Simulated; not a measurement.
# V_Li (site 1) (−1) in a 28-atom cell of Li2CdCl4 (Imma), part 2 of 2

One charge state (−1) of a vacancy in Li2CdCl4 (Imma), run in a cell of 28 host atoms with 1 Li taken out.

Plane-wave PAW DFT, PBEsol; relaxation and single points of a defect supercell at fixed charge in a uniform background.

So far: The starting structure; Geometry, PBEsol.

### 3. Single point on the relaxed structure

Level of this step: plane-wave PAW DFT, PBEsol; single point of a charged defect supercell on the structure relaxed with PBEsol; PAW set soft_1.

This run also reports how far each state near the gap is spread.

Contents of qm1.point/input.yaml:

```yaml
crystal:
  checkpoint: "../qm1.relax.run"
  host: checkpoint
total_charge: -1
basis:
  ecutwfc: 420
  xc_grid: 2
hamiltonian:
  xc: pbesol
  pseudopotentials: { kind: paw, paw: { folder: soft_1 }, xc_functional: pbe }
kpoints:
  mp_grid: { grid: [1, 1, 1], shift: [0.25, 0.25, 0.25] }
scf:
  occupations: { method: fermi_dirac, width: 0.01 }
  max_iter: 100
output:
  forces: true
  eigenvalues: true
  charged_corrections:
    epsilon: [3.06, 3.23, 3.17]
    static_epsilon: [7.84, 7.61, 7.09]
    defect_position: [0.5, 0.25, 0.642113]
  eigenstates: { localisation: true }
  populations: true
  band_densities: [{ bands: [v1, v1] }, { bands: [c1, c1] }]
  write_density: true
  write_potential: true
  volumetric_format: npy
  elf: true
checkpoint:
  read: "../qm1.relax.run"
  write: "../qm1.point.run"
  compress: false
  write_wavefunctions: false
  write_every: 100000
```

The run is started by

```console
dft run input.yaml --threads 4 --pin off --max-ram 15073MiB --backend cpu --events-out ev --progress --plain --runs-dir out
```

Numbers of over 12 decimals in the logs are rounded to 6 here.

Log:

```text
[...]
crystal.checkpoint: the structure is that of <dir>, a `relax` run, at its step 5: its result, under pbesol at a charge of -1 e; 27 atoms read, 0 with a starting moment; crystal.structure_sha256 for this input is
[...]
Crystal: 27 atoms, lattice volume = 589.010 Å³
Basis set: ecut = 420 eV, 11523 PW (Γ), exchange–correlation on 100×108×144 points (8 copies of the dense FFT grid, shifted against one another)
Bands: 134, of which v1, the nominal top of the filled ones, is band 107 counted from 1 (106 counted from 0)
Symmetry: 1 space group operations
[...]
k-points: 1
[...]
Stability of the state it starts from, as read at its close in the unpolarized treatment: not read negative (Ritz values of 1 − χ₀K, real part plus size of imaginary part, from 1.1 to 1.7, by its mixing steps under no symmetry)
[...]
iter 1 solved again at ethr=1.95e-11 eV; its pass at ethr=3.10e-3 eV (dr2=4.18e-8 eV) is discarded
[...]
SCF iter   2: F=-51165.584868 eV  HF=-51165.584868 eV  |F-HF|=1.35e-8  |Δ(HF+E_count)|=   8.50e-5  Δρ=1.43e-6  dr2=1.13e-8  ethr=1.95e-11  ⟨swp⟩=10.0  Hψ=959  notcnv=0
SCF 1 converged in 2 iterations: F = -51165.584868 eV  dr2 = 1.13e-8
[...]
SCF converged after 2 iterations
Free energy (F): -51165.584868 eV
[...]
Internal energy: -51165.584868 eV  (E = F + TS)
E sigma→0 (E₀):  -51165.584868 eV
Fermi energy:    4.631318 eV
[...]
--- Forces (eV/Å), atoms counted from 1 ---
  atom   1  Li    -0.00206560    -0.00006602    -0.00069758
  atom   2  Li    -0.00159443    -0.00125037     0.00156344
  [... 2 atoms left out ...]
  atom   5  Li    -0.00212177    -0.00363909     0.00363650
  atom   6  Li     0.00173417     0.00087591    -0.01017895
  [... 2 atoms left out ...]
  atom   9  Cd     0.00093250    -0.00192278     0.01322310
  [... 1 atom left out ...]
  atom  11  Cd    -0.00441313    -0.00159905     0.00946874
  [... 1 atom left out ...]
  atom  13  Cl    -0.00188769     0.00010479    -0.00432474
  [... 1 atom left out ...]
  atom  15  Cl     0.00523764     0.00115359    -0.00281685
  [... 1 atom left out ...]
  atom  17  Cl    -0.00269839     0.00392496    -0.00031119
  atom  18  Cl    -0.00314360    -0.00421883     0.00279619
  [... 1 atom left out ...]
  atom  20  Cl     0.00118142    -0.00194982    -0.00520426
  [... 4 atoms left out ...]
  atom  25  Cl     0.00269302     0.00438519     0.00261197
  [... 2 atoms left out ...]
  max |Σ_I F_I| component: 2.10e-5 eV/Å
[...]
F Makov-Payne    = n/a  (the rows are of the electrons' constant alone; dft place-levels tells what screens the charge)
[...]
--- Band table (eV) ---
[...]
--- Löwdin populations: 27 sites ---
  site symbol       q [e]
     0     Li      2.3390
     1     Li      2.3666
  [... 2 atoms left out ...]
     4     Li      2.3653
     5     Li      2.3327
  [... 2 atoms left out ...]
     8     Cd     18.6592
  [... 1 atom left out ...]
    10     Cd     18.6599
  [... 1 atom left out ...]
    12     Cl      7.6012
  [... 1 atom left out ...]
    14     Cl      7.5804
  [... 1 atom left out ...]
    16     Cl      7.6010
    17     Cl      7.5804
  [... 1 atom left out ...]
    19     Cl      7.6018
  [... 4 atoms left out ...]
    24     Cl      7.6013
  [... 2 atoms left out ...]
  spilling = 0.005794 (of n_electrons = 214.000000)
--- Band densities, each state counted as filled ---
  window                                       electrons  max residual (eV)  cut levels
  bands: [v1, v1]                               2.000000             1.0e-9           0
  bands: [c1, c1]                               2.000000             6.0e-5           0
```

Run time: 3.2 s. Hardware: 4 threads of Arm Neoverse V2, shared host; peak memory 0.74 GiB.

From eigenstates.tsv, first k-point; energies on the run's zero. The participation number counts the atoms that a state is spread over, of 27; bands count from 0.

```csv
spin,band,energy (eV),occupation,participation,largest share on,share
both,101,2.072,2.00,10.8,Cl13,0.20
both,102,2.139,2.00,9.3,Cl17,0.23
both,103,2.238,2.00,11.5,Cl15,0.18
both,104,2.297,2.00,13.9,Cl17,0.16
both,105,2.329,2.00,11.1,Cl13,0.20
both,106,2.375,2.00,4.9,Cl13,0.32
both,107,6.888,0.00,15.8,Cd9,0.13
both,108,7.171,0.00,14.2,Cd11,0.15
both,109,7.388,0.00,13.7,Cd10,0.16
both,110,7.609,0.00,13.2,Cd8,0.16
both,111,9.174,0.00,23.5,Cl19,0.07
```

Under PBEsol at one point at (¼, ¼, ¼), the highest filled state is spread over 5 of 27 atoms, and the lowest empty one, 4.51 eV above it, is spread over 16 of 27 atoms.

Valence electrons by atom (Löwdin), nearest atoms first, with the excess over far atoms of the same element, which can also hold differences between inequivalent host sites (the log counts sites from 0):

```csv
atom,distance from the centre (Å),electrons,excess
Cl13,2.41,7.601,-0.007
Cl17,2.41,7.601,-0.007
Cl15,2.44,7.580,-0.028
Cl18,2.45,7.580,-0.028
Cd11,4.17,18.660,0.002
Cd9,4.17,18.659,0.001
Cl25,4.24,7.601,-0.007
Cl20,4.25,7.602,-0.006
```

Smooth density of the highest filled band in the bc plane at fractional x = 0.500, through the centre, with atoms of Li and Cd and Cl within 0.45 Å of it.

Values in Å⁻³, 13 rows by 16 columns, each cell a mean:
```
0.01 0.00 0.00 0.00 0.00 0.00 0.00 0.01 0.02 0.00 0.00 0.00 0.00 0.00 0.00 0.01
0.00 0.01 0.00 0.00 0.00 0.00 0.00 0.00 0.01 0.04 0.02 0.00 0.00 0.01 0.02 0.02
0.09 0.12 0.03 0.01 0.00 0.02 0.07 0.11 0.07 0.28 0.13 0.02 0.01 0.06 0.22 0.13
0.21 0.18 0.04 0.01 0.00 0.02 0.11 0.28 0.10 0.09 0.07 0.01 0.00 0.04 0.13 0.05
0.02 0.02 0.01 0.00 0.00 0.00 0.02 0.04 0.02 0.00 0.00 0.00 0.00 0.00 0.00 0.01
0.00 0.00 0.00 0.00 0.00 0.00 0.00 0.00 0.00 0.00 0.00 0.00 0.00 0.00 0.00 0.00
0.00 0.00 0.00 0.00 0.00 0.00 0.00 0.00 0.00 0.00 0.00 0.00 0.00 0.00 0.00 0.00
0.00 0.00 0.00 0.00 0.00 0.00 0.00 0.00 0.00 0.00 0.00 0.00 0.00 0.00 0.00 0.00
0.01 0.00 0.00 0.00 0.00 0.00 0.00 0.01 0.01 0.00 0.00 0.00 0.00 0.00 0.00 0.00
0.01 0.00 0.00 0.00 0.00 0.00 0.00 0.01 0.01 0.00 0.00 0.00 0.00 0.00 0.00 0.00
0.01 0.00 0.00 0.00 0.00 0.00 0.00 0.02 0.02 0.01 0.00 0.00 0.00 0.00 0.00 0.01
0.00 0.00 0.00 0.00 0.00 0.00 0.00 0.00 0.00 0.00 0.00 0.00 0.00 0.00 0.00 0.00
0.01 0.00 0.00 0.00 0.00 0.00 0.00 0.02 0.02 0.00 0.00 0.00 0.00 0.00 0.00 0.01
```
Columns run along b (7.6 Å), rows up along c (10.5 Å). Atoms in or near the plane, at fractional coordinates: Li at (0.75, 0.36), Cd at (0.50, 0.00), Cd at (0.00, 0.00), Cl at (0.52, 0.76), Cl at (0.98, 0.76), Cl at (0.02, 0.24), Cl at (0.48, 0.24).

Smooth density of the lowest empty band in the bc plane at fractional x = 0.500, through the centre, with atoms of Li and Cd and Cl within 0.45 Å of it.

Values in units of 1e-2 Å⁻³, 13 rows by 16 columns, each cell a mean:
```
1.8 1.4 1.5 0.7 0.6 1.5 2.2 1.8 2.5 1.9 1.8 0.7 0.4 0.9 1.6 1.3
0.6 0.5 0.3 0.2 0.2 0.4 0.7 0.8 0.8 0.6 0.3 0.1 0.1 0.2 0.3 0.5
1.7 0.5 0.0 0.0 0.0 0.0 0.2 1.4 2.3 1.8 0.4 0.0 0.0 0.1 0.7 1.7
0.5 0.1 0.0 0.0 0.0 0.0 0.1 0.5 1.3 0.7 0.2 0.1 0.1 0.1 0.4 1.1
0.5 0.2 0.1 0.0 0.0 0.1 0.1 0.5 0.9 0.8 0.5 0.3 0.2 0.2 0.4 0.7
0.2 0.2 0.1 0.1 0.1 0.1 0.1 0.2 0.3 0.4 0.4 0.3 0.3 0.2 0.2 0.2
0.2 0.2 0.2 0.2 0.2 0.2 0.2 0.2 0.3 0.3 0.3 0.4 0.4 0.3 0.3 0.2
0.3 0.3 0.2 0.2 0.2 0.3 0.4 0.5 0.4 0.3 0.3 0.2 0.2 0.3 0.4 0.4
1.0 0.6 0.2 0.1 0.1 0.2 0.6 1.2 1.0 0.4 0.1 0.1 0.2 0.1 0.2 0.6
0.9 0.6 0.1 0.0 0.0 0.1 0.4 1.0 0.9 0.4 0.0 0.0 0.0 0.0 0.2 0.6
1.2 0.7 0.1 0.0 0.0 0.1 0.6 1.6 1.4 0.4 0.1 0.0 0.0 0.0 0.2 0.9
1.3 1.1 0.6 0.3 0.2 0.5 1.2 1.8 1.8 1.6 0.9 0.4 0.2 0.4 0.9 1.3
2.8 1.5 1.7 0.7 0.6 1.7 2.5 2.5 3.7 1.8 2.2 0.8 0.5 1.1 1.7 1.6
```
Columns run along b (7.6 Å), rows up along c (10.5 Å). Atoms in or near the plane, at fractional coordinates: Li at (0.75, 0.36), Cd at (0.50, 0.00), Cd at (0.00, 0.00), Cl at (0.52, 0.76), Cl at (0.98, 0.76), Cl at (0.02, 0.24), Cl at (0.48, 0.24).

Valence density in the bc plane at fractional x = 0.500, through the centre, with atoms of Li and Cd and Cl within 0.45 Å of it. It is the smooth field of the valence electrons, not physical close to the nuclei.

Values in e/Å³, 13 rows by 16 columns, each cell a mean:
```
10  3  0  0  0  0  1  7 10  3  0  0  0  0  1  7
 1  0  0  0  0  0  0  0  1  0  0  0  0  0  0  1
 1  1  0  0  0  0  0  1  1  1  1  0  0  0  1  1
 1  1  0  0  0  0  0  1  1  1  1  0  0  0  1  1
 0  0  0  0  0  0  0  0  0  0  0  0  0  0  0  0
 0  0  0  0  0  0  0  0  0  0  0  0  0  0  0  0
 0  0  0  0  0  0  0  0  0  0  0  0  0  0  0  0
 0  0  0  0  0  0  0  0  0  0  0  1  1  0  0  0
 1  0  0  0  0  0  0  1  1  0  0  2  4  0  0  0
 1  1  1  0  0  0  1  1  1  1  0  0  0  0  1  2
 1  1  0  0  0  0  1  1  1  1  0  0  0  0  0  1
 1  0  0  0  0  0  0  1  1  0  0  0  0  0  0  0
13  4  0  0  0  0  1 10 13  4  0  0  0  0  1  9
```
Columns run along b (7.6 Å), rows up along c (10.5 Å). Atoms in or near the plane, at fractional coordinates: Li at (0.75, 0.36), Cd at (0.50, 0.00), Cd at (0.00, 0.00), Cl at (0.52, 0.76), Cl at (0.98, 0.76), Cl at (0.02, 0.24), Cl at (0.48, 0.24).

### 4. A series in cutoff

Contents of qm1.s0/input.yaml:

```yaml
crystal:
  checkpoint: "../qm1.relax.run"
  host: checkpoint
total_charge: -1
basis:
  ecutwfc: 300
  xc_grid: 2
hamiltonian:
  xc: pbesol
  pseudopotentials: { kind: paw, paw: { folder: soft_1 }, xc_functional: pbe }
kpoints:
  mp_grid: { grid: [1, 1, 1], shift: [0.25, 0.25, 0.25] }
scf:
  occupations: { method: fermi_dirac, width: 0.01 }
  max_iter: 100
output:
  forces: true
  eigenvalues: true
  charged_corrections:
    epsilon: [3.06, 3.23, 3.17]
    static_epsilon: [7.84, 7.61, 7.09]
    defect_position: [0.5, 0.25, 0.642113]
checkpoint:
  write: "../qm1.s0.run"
  compress: false
  write_wavefunctions: false
  write_every: 100000
```

Single points on the same structure, on Arm Neoverse V2, shared host:

```csv
setting,threads,energy less the last (eV),largest force (eV/Å),SCF cycles,time,peak memory (GiB)
300,4,0.2706,0.016,10,3 s,0.57
380,4,0.0158,0.014,10,3.8 s,0.70
460,4,0.0063,0.014,10,4.8 s,0.83
520,4,0.0036,0.014,10,5.5 s,0.95
700,4,0.0007,0.014,10,8.3 s,1.3
800,4,0.0000,0.014,10,10 s,1.5
```

From the caveats of place-levels on the PBEsol run of this state at one point at (¼, ¼, ¼), each cut to its opening words:

- charge −1: it parts from the run at its places by a charge that spreads by about 3.3 Å along one vector (1.3 Å or more is wide), by its potential at epsilon [3.06, 3.23, [...]
- charge −1: its alignment with the host at atomic sites is doubtful: the mean over the far sites moves by -0.0543 eV from their farther parts to their nearer, more than [...]
- charge −1: its displacements don't fall off away from the defect: farther atoms stand 0.063 Å off the host's places

### 5. Results

```yaml
charge: −1
total_moment: none, the run has no spin polarisation
energy_gained_in_the_first_finished_relaxation_of_this_state_as_set_up: 0.44 eV, from the randomly displaced start
largest_displacement_from_the_ideal_sites: 0.11 Å
atoms_nearest_to_the_centre: Cl 2.41, Cl 2.41, Cl 2.44, Cl 2.45, Cd 4.17, Cd 4.17 Å
highest_filled_state_at_the_first_k_point: spread over 5 of 27 atoms
lowest_empty_state_at_the_first_k_point: 4.51 eV above it, spread over 16 of 27 atoms
```

What this shows: At charge −1 the cell relaxes by 0.44 eV from its start (a figure that depends in part on that start) in its first finished relaxation; after the last one (PBEsol) atoms stand up to 0.11 Å from the ideal sites; at the first k-point the highest filled state is spread over 5 of 27 atoms and the lowest empty one lies 4.51 eV above it. place-levels (PBEsol) holds charge −1 at 0 μB, and puts (0/−1) at 0.23 eV above the valence top, with a gap of 3.66 eV. The energy fell by 0.437 eV from the randomly displaced start; against the sites as typed, Li2 ends farthest off, by 0.11 Å, once the mean shift is taken out. Against a neutral run at the same places, place-levels reads the difference in charge as wide (3.27 Å where it is widest against the cell, wide from 1.32 Å); the carrier so read can be that of either run. Limits: one k-point off the zone centre stands for the whole zone; the images are only 7.4 Å apart; PBEsol makes the gap too small and tends to spread out bound carriers; spin–orbit coupling, which can matter with heavy atoms, is left out.

[Logs are printed without paths, hosts, clocks, repeated set-up lines and the standing remarks that a program may print on its own settings, such as how far it seeks lower states.]

[Hosts, paths, dates, database ids (printed as entryN), source tags and the programs' standing remarks are cut or masked in the printed files.]

[A defect's name tells the site on which it was built; relaxed atoms can leave that site.]

[For some hosts the program warned that the k-mesh of the response run may be too coarse for force constants and the static dielectric constant; such warnings are not shown here.]
